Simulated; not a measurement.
## Ba2YFe3O8: parallel and opposed starts

Aim: find out whether Ba2YFe3O8 carries moments, and which collinear order costs least.

Method: PBEsol with U = 4.5 eV on Fe d; plane-wave spin-polarised DFT, collinear, default PAW files, self-consistent single point.

**1. Starting point**

The structure is tetragonal, space group P4/mmm (No. 123). The conventional cell has a = 3.969 Å, b = 3.969 Å, c = 12.093 Å, α = 90.00°, β = 90.00°, γ = 90.00°. Nearest to Ba lie 12 O at 2.79 to 3.33 Å. Nearest to Y lie 8 O at 2.43 Å. Fe has 5 O at 1.87 to 2.06 Å nearest. Nearest to Fe lie 6 O at 1.98 to 2.23 Å. O has 2 Fe at 2.06 Å and 2 Y at 2.43 Å and 2 Ba at 3.33 Å nearest. Nearest to O lie 2 Fe at 1.98 Å and 4 Ba at 2.79 Å. Farther neighbours and most contacts between anions are not listed.

**2. Start 1: ferro +++**

The first start has every moment pointing the same way.

The input, input.yaml:

```yaml
crystal:
  lattice:
    - [3.968543, 0.0, 0.0]
    - [0.0, 3.968543, 0.0]
    - [0.0, 0.0, 12.092968]
  atoms:
    - { symbol: Ba, position: [0.5, 0.5, 0.162399] }
    - { symbol: Ba, position: [0.5, 0.5, 0.837601] }
    - { symbol: "Y", position: [0.5, 0.5, 0.5] }
    - { symbol: Fe, position: [0.0, 0.0, 0.339509], spin: 4.0 }
    - { symbol: Fe, position: [0.0, 0.0, 0.0], spin: 4.0 }
    - { symbol: Fe, position: [0.0, 0.0, 0.660491], spin: 4.0 }
    - { symbol: O, position: [0.0, 0.5, 0.383722] }
    - { symbol: O, position: [0.5, 0.0, 0.383722] }
    - { symbol: O, position: [0.5, 0.0, 0.0] }
    - { symbol: O, position: [0.0, 0.0, 0.184642] }
    - { symbol: O, position: [0.0, 0.5, 0.616278] }
    - { symbol: O, position: [0.5, 0.0, 0.616278] }
    - { symbol: O, position: [0.0, 0.0, 0.815358] }
    - { symbol: O, position: [0.0, 0.5, 0.0] }
magnetization:
  spin_polarized: true
kpoints:
  mp_grid: { grid: [8, 8, 4] }
hamiltonian:
  xc: pbesol
  hubbard:
    sites: [{ species: Fe, l: d, u_eff: 4.5 }]
    projectors: ortho-atomic
scf:
  occupations: { method: fermi_dirac, width: 0.02 }
checkpoint:
  write: ground.run
  compress: false
  write_wavefunctions: false
  write_every: 100000
```

Command:

```sh
$ dft run input.yaml --threads 8 --pin off --max-ram 16384MiB --backend cpu --events-out ev --progress --plain --runs-dir out
```

Then come: start 2: ferri ++−; order 3, typed as ferri +−+; run 4 (ferri ++−); run 5 (ferro +++); ranking; do the couplings give these energies?. Settings of the main run: cutoff 420 eV, 8×8×4 k-mesh, Fermi-Dirac occupations, smearing width 0.02 eV, start orbitals atoms, PAW set soft 2.

In doubt: warnings of the run leave room for a lower electronic state (in some of the runs), so energies may not be the lowest and differences between runs may mislead.

Before running: what should come out for the largest site moment in that state?

The site moments add up to 4.29 μB, near the cell's 5.00 μB; the rest lies between the atoms. Symmetry leaves 7 kinds of site among the 14 atoms, and equivalent atoms carry values of equal size. Of the runs that finished, the ferrimagnetic state from the start «ferri +−+» lies lowest, with moments up to 3.82 μB, 44 meV a magnetic atom below the next, another ferrimagnetic state.

```
lowest state found                : ferrimagnetic (started as ferri +−+)
largest site moment in that state : 3.82 μB
net moment a cell in that state   : 5 μB
next state                        : ferrimagnetic, 43.9 meV a magnetic atom higher
```

The moments on Fe change by no more than 2 % between the orders, so they keep their size. A coupling run on the lowest state with moments reads a negative rotation (-527 meV a cell at q = (-0.50, -0.50, -0.50) of its cell, a point of a coarse mesh), so another order, collinear or not, may lie lower; for orders in the ranking the self-consistent energies outweigh this reading. The couplings rank the orders as the self-consistent runs do; the largest miss is 15.4 meV, on an order at 87.7 meV.

Measured cost of this study's runs, whether or not they are used above (PBEsol+U, spin-polarised, Ba2YFe3O8, 14 atoms, k-mesh 8×8×4, cutoff 420 eV), all on 8 threads of Arm Neoverse N1, shared host:

| run | runs | wall time |
| --- | --- | --- |
| SCF | 5 | 57 s to 2.4 min each |
| SCF, exchange couplings and bands, from a saved state | 1 | 27 min |

Each time is that of one step. Some steps read the files of earlier runs, which need not all be listed here.

[Logs and program files are shortened in this print: banners, set-up blocks, solver, clock and traceback lines can be left out without a mark of their own.]

[Logs are printed without paths, hosts, clocks, repeated set-up lines and the standing remarks that a program may print on its own settings, such as how far it seeks lower states.]

[Hosts, paths, dates, database ids (printed as entryN), source tags and the programs' standing remarks are cut or masked in the printed files.]

[Where a cell is said to come from a database of computed structures, the database is the Materials Project.]
